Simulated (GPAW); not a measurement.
# SnTe3: what the settings do to the optical spectrum

Settings are changed, step by step, from a base run on SnTe3.

Calculated with GPAW 26.7.0; DFT, revPBE, plane-wave PAW (GPAW data sets), scalar-relativistic, RPA, optical limit.

## 1. The structure

Symmetry: Fm-3m, No. 225, cubic system. Conventional cell: a = 7.722 Å, b = 7.722 Å, c = 7.722 Å, α = 90.00°, β = 90.00°, γ = 90.00°. Nearest to Te lie 8 Te at 3.34 Å. Nearest to Te lie 4 Sn at 3.34 Å and 4 Te at 3.34 Å. Sn has 8 Te at 3.34 Å nearest. Farther neighbours and most contacts between anions are not listed.

## 2. Ground state

First the ground state: is it a metal or has it a gap?

This step: DFT, revPBE, plane-wave PAW (GPAW data sets), scalar-relativistic, ground state (GPAW 26.7.0).

gs.py reads:

```python
from ase import Atoms
from ase.dft.bandgap import bandgap
from gpaw import GPAW, PW, FermiDirac

atoms = Atoms(['Te', 'Te', 'Te', 'Sn'],
              cell=[[0.000000000000, 3.861219000000, 3.861219000000],
                    [3.861219000000, 0.000000000000, 3.861219000000],
                    [3.861219000000, 3.861219000000, 0.000000000000]],
              scaled_positions=[[0.500000000000, 0.500000000000, 0.500000000000],
                                [0.750000000000, 0.750000000000, 0.750000000000],
                                [0.250000000000, 0.250000000000, 0.250000000000],
                                [0.000000000000, 0.000000000000, 0.000000000000]],
              pbc=[True, True, True])
atoms.calc = GPAW(mode=PW(500), xc='revPBE', kpts={'size': (5, 5, 5), 'gamma': True},
                  occupations=FermiDirac(0.05), maxiter=150, txt='gs.txt')
print('energy (eV)', atoms.get_potential_energy())
print('Fermi level (eV)', atoms.calc.get_fermi_level())
print('valence electrons', atoms.calc.get_number_of_electrons())
print('gap (eV)', bandgap(atoms.calc, output=None)[0])
print('direct gap (eV)', bandgap(atoms.calc, direct=True, output=None)[0])
atoms.calc.write('gs.gpw')
```

Launch:

```sh
$ OMP_NUM_THREADS=1 python gs.py
```

Numbers of over 12 decimals in the logs are rounded to 6 here.

What it wrote:

```text
__  _  _
 | _ |_)|_||  |
 |__||  | ||/\| - 26.7.0

Versions:
  Python: 3.12.14
  ASE:    3.29.0
  Numpy:  2.5.5
  Scipy:  1.18.1
  Libxc:  7.0.0

Input parameters:
  mode=PW(ecut=500.0),
  kpts=MonkhorstPack(size=(5, 5, 5), gamma=True),
  maxiter=150,
  occupations=Occupations(name='fermi-dirac', width=0.05, fixmagmom=False),
  xc=XC(name='revPBE')

Diagonalizing LCAO Hamiltonian
Converting LCAO to pw mode

[...]
| band index |      eig [eV] | occ [0-2] |
|          0 |       -14.304 |     2.000 |
|        ... |               |           |
|         10 |         4.080 |     2.000 |
|         11 |         4.080 |     2.000 |
[...]
|         19 |        11.492 |     0.000 |
|         20 |        11.492 |     0.000 |

No gap
No difference between direct/indirect transitions

--- standard output ---
energy (eV) -11.552420
Fermi level (eV) 7.200511
valence electrons 32.0
gap (eV) 0.0
direct gap (eV) 0.0
[key lines of the parts left out:]
Converged in 8 steps
Free energy:     -11.574551
dipole moment: (-26.106030, -26.106030, -26.106030)  # |e|*Ang
```

It took 12 s on 1 thread of Arm Neoverse V2, shared host; peak memory 0.17 GiB.

This step gave:

```
energy       : -11.55 eV
Fermi energy : 7.201 eV
electrons    : 32
```

There are states at the Fermi level within the smearing, so the occupations stay smeared and the carriers get a Drude term.

## 3. Bands for the response

At the fixed density, many empty bands are solved on the mesh of the response, since the spectrum sums over them.

This step: DFT, revPBE, plane-wave PAW (GPAW data sets), scalar-relativistic, bands at fixed density (GPAW 26.7.0).

nscf.py reads:

```python
from ase.dft.bandgap import bandgap
from gpaw import GPAW, FermiDirac

calc = GPAW('gs.gpw').fixed_density(kpts={'size': (8, 8, 8), 'gamma': True}, nbands=76, convergence={'bands': 70},
                                    occupations=FermiDirac(0.05), txt='nscf.txt')
print('gap (eV)', bandgap(calc, output=None)[0])
print('direct gap (eV)', bandgap(calc, direct=True, output=None)[0])
print('top band over the Fermi level (eV)', min(calc.get_eigenvalues(kpt=k)[69] for k in range(len(calc.get_ibz_k_points()))) - calc.get_fermi_level())
calc.write('full.gpw', mode='all')
```

Launch:

```sh
$ OMP_NUM_THREADS=1 python nscf.py
```

What it wrote:

```text
Diagonalizing LCAO Hamiltonian
Converting LCAO to pw mode
convergence criteria:
- Maximum integral of absolute [eigenst]ate change: 4e-08 eV^2 / valence electron
maximum number of iterations: 150

SCF iterations
|iter     |      energy | eigst |  dens |
|iter:   1||             | +3.73 |       |
|iter:   2||             | +2.51 |       |
|iter:   3||             | +1.61 |       |
[...]
|iter:  21||             | -6.73 |       |
|iter:  22||             | -7.10 |       |
|iter:  23||             | -7.46c|       |
SCF steps: 23
  __  _  _
 | _ |_)|_||  |
 |__||  | ||/\| - 26.7.0

Versions:
  Python: 3.12.14
  ASE:    3.29.0
  Numpy:  2.5.5
  Scipy:  1.18.1
  Libxc:  7.0.0

Input parameters:
  mode=PW(ecut=500.0),
  convergence={'bands': 70},
  gpts=array([30, 30, 30]),
  kpts=MonkhorstPack(size=(8, 8, 8), gamma=True),
  maxiter=150,
  nbands=76,
  occupations=Occupations(name='fermi-dirac', width=0.05, fixmagmom=False),
  parallel={},
  xc=XC(name='revPBE')

--- standard output ---
gap (eV) 0.0
direct gap (eV) 0.0
top band over the Fermi level (eV) 27.144032
```

Elapsed: 4.7 min, on 1 thread; peak memory 0.3 GiB.

## 4. Dielectric function, RPA

Transitions between filled and empty bands, summed over the zone, give the optical response, so mesh, band count and broadening shape it.

The induced potential is part of this response.

This step: DFT, revPBE, plane-wave PAW (GPAW data sets), scalar-relativistic, RPA, optical limit (GPAW 26.7.0).

df.py reads:

```python
from gpaw.response.df import DielectricFunction

df = DielectricFunction('full.gpw', frequencies={'type': 'nonlinear', 'domega0': 0.03, 'omega2': 8},
                        ecut=80,
                        eta=0.15,
                        nbands=70,
                        rate=0.2,
                        txt='df.txt')
for direction in ['x']:
    df.get_dielectric_function(xc='RPA', direction=direction, filename=f'df_{direction}.csv')
```

Launch:

```sh
$ OMP_NUM_THREADS=1 python df.py
```

What it wrote:

```text
Using integrator: PointIntegrator
NonLinearFrequencyDescriptor(from 0.000 to 53.065 eV, 473 points)
Nonperiodic BCs:  [False False False]
Using integrator: PointIntegrator
NonLinearFrequencyDescriptor(from 0.000 to 53.065 eV, 473 points)
Nonperiodic BCs:  [False False False]
Using integrator: PointIntegrator

Calculating chi0 body with:
    Ground state adapter containing:
    Number of spins: 1
    Number of kpoints: 512
    Number of irreducible kpoints: 29
    Number of completely occupied states: 13
    Number of partially occupied states: 18

[...]
Integral kind: spectral function wings

Calculating drude chi0 with:
    Number of frequency points:473
    Plasma frequency decay rate: 0.2 eV

    Ground state adapter containing:
    Number of spins: 1
    Number of kpoints: 512
    Number of irreducible kpoints: 29
    Number of completely occupied states: 13
    Number of partially occupied states: 18

Symmetries of q_c:
    Direct symmetries (Uq -> q): 48
    Indirect symmetries (TUq -> q): 0
In total 48 allowed symmetries.

29 groups of equivalent kpoints. 94.3359375% reduction.

Integral kind: intraband
Plasma frequency:
[[5.28-0.j 0.  -0.j 0.  -0.j]
 [0.  -0.j 5.28-0.j 0.  +0.j]
 [0.  -0.j 0.  +0.j 5.28-0.j]]
```

Elapsed: 41 s, on 1 thread; peak memory 0.88 GiB.

Read-outs, printed or worked out from the files:

- centre of weight of the strongest loss peak in the window: 16.89 eV

The Im ε, E ∥ x has structure finer than the step of the table below, so its rows give means over 1 eV, whole bins alone (the curve runs from 0.619 to 25.0 eV). Peaks (eV: height): 2.7: 15.0.

Sum at mesh points, not converged in k. Table of Im ε, E ∥ x by photon energy; means over each step:

photon energy (eV), Im ε, E ∥ x and a bar:
```
        2         20 ##############################
        3         11 #################
        4          6 ##########
        5          3 ####
        6          4 #####
        7          3 ####
        8          2 ###
        9          1 ##
       10          1 #
       11          1 #
       12          1 #
       13          1 #
       14          1 #
       15          1 #
       16          0 
       17          0 
       18          0 
       19          0 
       20          0 
       21          0 
       22          0 
       23          0 
       24          0
```

## 5. Fewer bands

Transitions reach only as high as the empty bands summed, and the bands left out also lower the static response.

Edit df.py of step 4 so:

```diff
@@ -5,3 +5,3 @@
                         eta=0.15,
-                        nbands=70,
+                        nbands=34,
                         rate=0.2,
```

Launch:

```sh
$ OMP_NUM_THREADS=1 python df.py
```

What it wrote:

```text
Using integrator: PointIntegrator
NonLinearFrequencyDescriptor(from 0.000 to 36.000 eV, 420 points)
Nonperiodic BCs:  [False False False]
Using integrator: PointIntegrator
NonLinearFrequencyDescriptor(from 0.000 to 36.000 eV, 420 points)
Nonperiodic BCs:  [False False False]
Using integrator: PointIntegrator

Calculating chi0 body with:
    Ground state adapter containing:
    Number of spins: 1
    Number of kpoints: 512
    Number of irreducible kpoints: 29
    Number of completely occupied states: 13
    Number of partially occupied states: 18

[...]
Integral kind: spectral function wings

Calculating drude chi0 with:
    Number of frequency points:420
    Plasma frequency decay rate: 0.2 eV

    Ground state adapter containing:
    Number of spins: 1
    Number of kpoints: 512
    Number of irreducible kpoints: 29
    Number of completely occupied states: 13
    Number of partially occupied states: 18

Symmetries of q_c:
    Direct symmetries (Uq -> q): 48
    Indirect symmetries (TUq -> q): 0
In total 48 allowed symmetries.

29 groups of equivalent kpoints. 94.3359375% reduction.

Integral kind: intraband
Plasma frequency:
[[5.28-0.j 0.  -0.j 0.  -0.j]
 [0.  -0.j 5.28-0.j 0.  +0.j]
 [0.  -0.j 0.  +0.j 5.28-0.j]]
```

Wall time 22 s (1 thread); peak memory 0.81 GiB.

The runs together. Im ε against photon energy; read off at these points:

| photon energy (eV) | base run | fewer bands |
| --- | --- | --- |
| 1.0 | 57.3 | 57.2 |
| 2.0 | 20.6 | 20.5 |
| 2.7 | 15.0 | 15.0 |
| 3.0 | 11.2 | 11.2 |
| 4.0 | 6.55 | 6.56 |
| 5.0 | 2.71 | 2.71 |
| 5.6 | 4.11 | 4.11 |
| 6.0 | 2.99 | 2.99 |
| 6.3 | 4.25 | 4.27 |
| 7.0 | 2.18 | 2.19 |
| 7.4 | 3.44 | 3.48 |
| 8.0 | 1.93 | 1.99 |
| 9.0 | 1.43 | 1.46 |
| 10.0 | 1.07 | 1.09 |
| 11.0 | 1.06 | - |
| 12.0 | 0.797 | - |
| 13.0 | 0.768 | - |
| 14.0 | 0.571 | - |
| 15.0 | 0.542 | - |
| 16.0 | 0.363 | - |
| 17.0 | 0.388 | - |
| 18.0 | 0.241 | - |
| 19.0 | 0.238 | - |
| 20.0 | 0.218 | - |
| 21.0 | 0.197 | - |
| 22.0 | 0.255 | - |
| 23.0 | 0.184 | - |
| 24.0 | 0.268 | - |

The Im ε (base run) has a distinct peak at 2.70 eV. 

## 6. One more variant

In this try the input is made faulty on purpose, to show what that does.

This step: DFT, revPBE, plane-wave PAW (GPAW data sets), scalar-relativistic, linear-response TDDFT with the alda2 kernel, optical limit (GPAW 26.7.0).

df.py reads:

```python
from gpaw.response.df import DielectricFunction

df = DielectricFunction('full.gpw', frequencies={'type': 'nonlinear', 'domega0': 0.03, 'omega2': 8},
                        ecut=80,
                        eta=0.15,
                        nbands=70,
                        rate=0.2,
                        txt='df.txt')
for direction in ['x']:
    df.get_dielectric_function(xc='ALDA2', direction=direction, filename=f'df_{direction}.csv')
```

Launch:

```sh
$ OMP_NUM_THREADS=1 python df.py
```

What it wrote:

```text
Using integrator: PointIntegrator
NonLinearFrequencyDescriptor(from 0.000 to 53.065 eV, 473 points)
Nonperiodic BCs:  [False False False]
Using integrator: PointIntegrator
NonLinearFrequencyDescriptor(from 0.000 to 53.065 eV, 473 points)
Nonperiodic BCs:  [False False False]
Using integrator: PointIntegrator

Calculating chi0 body with:
    Ground state adapter containing:
    Number of spins: 1
    Number of kpoints: 512
    Number of irreducible kpoints: 29
    Number of completely occupied states: 13
    Number of partially occupied states: 18

    Linear response parametrization:
    q_c: [0.0, 0.0, 0.0]
    Number of frequency points: 473
    Planewave cutoff: 80.0
    Number of bands: 70
    Number of planewaves: 169
    Broadening (eta): 0.15

Integrating chi0 body.

Symmetries of q_c:
    Direct symmetries (Uq -> q): 48
    Indirect symmetries (TUq -> q): 0
In total 48 allowed symmetries.

29 groups of equivalent kpoints. 94.3359375% reduction.

Integral kind: spectral function

Calculating chi0 optical extensions with:
    Ground state adapter containing:
    Number of spins: 1
    Number of kpoints: 512
    Number of irreducible kpoints: 29
    Number of completely occupied states: 13
    Number of partially occupied states: 18

    Linear response parametrization:
    Number of frequency points: 473
    Planewave cutoff: 80.0
    Number of bands: 70
    Number of planewaves: 169
    Broadening (eta): 0.15
Integrating chi0 head and wings.

Symmetries of q_c:
    Direct symmetries (Uq -> q): 48
    Indirect symmetries (TUq -> q): 0
In total 48 allowed symmetries.

29 groups of equivalent kpoints. 94.3359375% reduction.

Integral kind: spectral function wings

Calculating drude chi0 with:
    Number of frequency points:473
    Plasma frequency decay rate: 0.2 eV

    Ground state adapter containing:
    Number of spins: 1
    Number of kpoints: 512
    Number of irreducible kpoints: 29
    Number of completely occupied states: 13
    Number of partially occupied states: 18

Symmetries of q_c:
    Direct symmetries (Uq -> q): 48
    Indirect symmetries (TUq -> q): 0
In total 48 allowed symmetries.

29 groups of equivalent kpoints. 94.3359375% reduction.

Integral kind: intraband
Plasma frequency:
[[5.28-0.j 0.  -0.j 0.  -0.j]
 [0.  -0.j 5.28-0.j 0.  +0.j]
 [0.  -0.j 0.  +0.j 5.28-0.j]]

--- standard output ---
[traceback left out]
AssertionError
```

Wall time 40 s (1 thread); peak memory 0.88 GiB.

The run ended with an error.

The fault put into the input: a kernel that the program lacks.

The cure is a kernel that the program knows, such as RPA or ALDA.

## 7. Broadening, 0.3 eV

Only the lines' width or shape changes, not the transitions.

This step: DFT, revPBE, plane-wave PAW (GPAW data sets), scalar-relativistic, RPA, optical limit (GPAW 26.7.0).

df.py reads:

```python
from gpaw.response.df import DielectricFunction

df = DielectricFunction('full.gpw', frequencies={'type': 'nonlinear', 'domega0': 0.03, 'omega2': 8},
                        ecut=80,
                        eta=0.3,
                        nbands=70,
                        rate=0.2,
                        txt='df.txt')
for direction in ['x']:
    df.get_dielectric_function(xc='RPA', direction=direction, filename=f'df_{direction}.csv')
```

Launch:

```sh
$ OMP_NUM_THREADS=1 python df.py
```

What it wrote:

```text
Using integrator: PointIntegrator
NonLinearFrequencyDescriptor(from 0.000 to 53.065 eV, 473 points)
Nonperiodic BCs:  [False False False]
Using integrator: PointIntegrator
NonLinearFrequencyDescriptor(from 0.000 to 53.065 eV, 473 points)
Nonperiodic BCs:  [False False False]
Using integrator: PointIntegrator

Calculating chi0 body with:
    Ground state adapter containing:
    Number of spins: 1
    Number of kpoints: 512
    Number of irreducible kpoints: 29
    Number of completely occupied states: 13
    Number of partially occupied states: 18

[...]
Integral kind: spectral function wings

Calculating drude chi0 with:
    Number of frequency points:473
    Plasma frequency decay rate: 0.2 eV

    Ground state adapter containing:
    Number of spins: 1
    Number of kpoints: 512
    Number of irreducible kpoints: 29
    Number of completely occupied states: 13
    Number of partially occupied states: 18

Symmetries of q_c:
    Direct symmetries (Uq -> q): 48
    Indirect symmetries (TUq -> q): 0
In total 48 allowed symmetries.

29 groups of equivalent kpoints. 94.3359375% reduction.

Integral kind: intraband
Plasma frequency:
[[5.28-0.j 0.  -0.j 0.  -0.j]
 [0.  -0.j 5.28-0.j 0.  +0.j]
 [0.  -0.j 0.  +0.j 5.28-0.j]]
```

The job ended after 42 s (1 thread; peak memory 0.88 GiB).

Numbers from this step:

* centre of weight of the strongest loss peak in the window: 16.84 eV

The Im ε has structure finer than the step of the table below, so its rows give means over 1 eV, whole bins alone (the curve runs from 0.619 to 25.0 eV). Peaks (eV: height): base run 2.7: 15.0.

The runs together. Table of Im ε by photon energy; means over each step:

| photon energy (eV) | base run | broadening, 0.3 eV |
| --- | --- | --- |
| 2 | 20.0 | 21.0 |
| 3 | 11.4 | 11.4 |
| 4 | 6.47 | 6.57 |
| 5 | 3.10 | 3.54 |
| 6 | 3.70 | 3.56 |
| 7 | 2.63 | 2.73 |
| 8 | 2.11 | 2.15 |
| 9 | 1.47 | 1.51 |
| 10 | 1.13 | 1.19 |
| 11 | 1.08 | 1.08 |
| 12 | 0.841 | 0.876 |
| 13 | 0.803 | 0.807 |
| 14 | 0.627 | 0.646 |
| 15 | 0.552 | 0.556 |
| 16 | 0.405 | 0.430 |
| 17 | 0.384 | 0.384 |
| 18 | 0.256 | 0.278 |
| 19 | 0.241 | 0.250 |
| 20 | 0.208 | 0.220 |
| 21 | 0.198 | 0.210 |
| 22 | 0.233 | 0.232 |
| 23 | 0.201 | 0.213 |
| 24 | 0.266 | 0.260 |

The centre of weight of the strongest loss peak goes from 16.9 to 16.8 eV, at about the same cost with the bands' step included (this step alone took 42 s, against 41 s).

## 8. Outcome

| Property | Result |
| --- | --- |
| centre of weight of the strongest loss peak in the window, first axis | 16.9 eV |

The centre of weight of the loss peak changes by under 1 % in “broadening, 0.3 eV”. The carriers' damping of 0.2 eV is typed, not computed; it shapes the response at the lowest energies. Spin-orbit coupling is left out although heavy atoms are present. GPAW's carrier term has the form −ωp²/(ω + i·rate)², which damps like twice the rate and fails at low energy, so the curves leave the lowest energies out. In the base run the sum runs over mesh points 0.18 Å⁻¹ apart with no interpolation, so peaks are partly noise of the mesh, and the Drude plasma energy, a sum over the Fermi surface, isn't converged.

[Machine, clock and banner lines and Python warnings are left out of the logs.]

[Logs are printed without paths, hosts, clocks, repeated set-up lines and the standing remarks that a program may print on its own settings, such as how far it seeks lower states.]

[Hosts, paths, dates, database ids (printed as entryN), source tags and the programs' standing remarks are cut or masked in the printed files.]
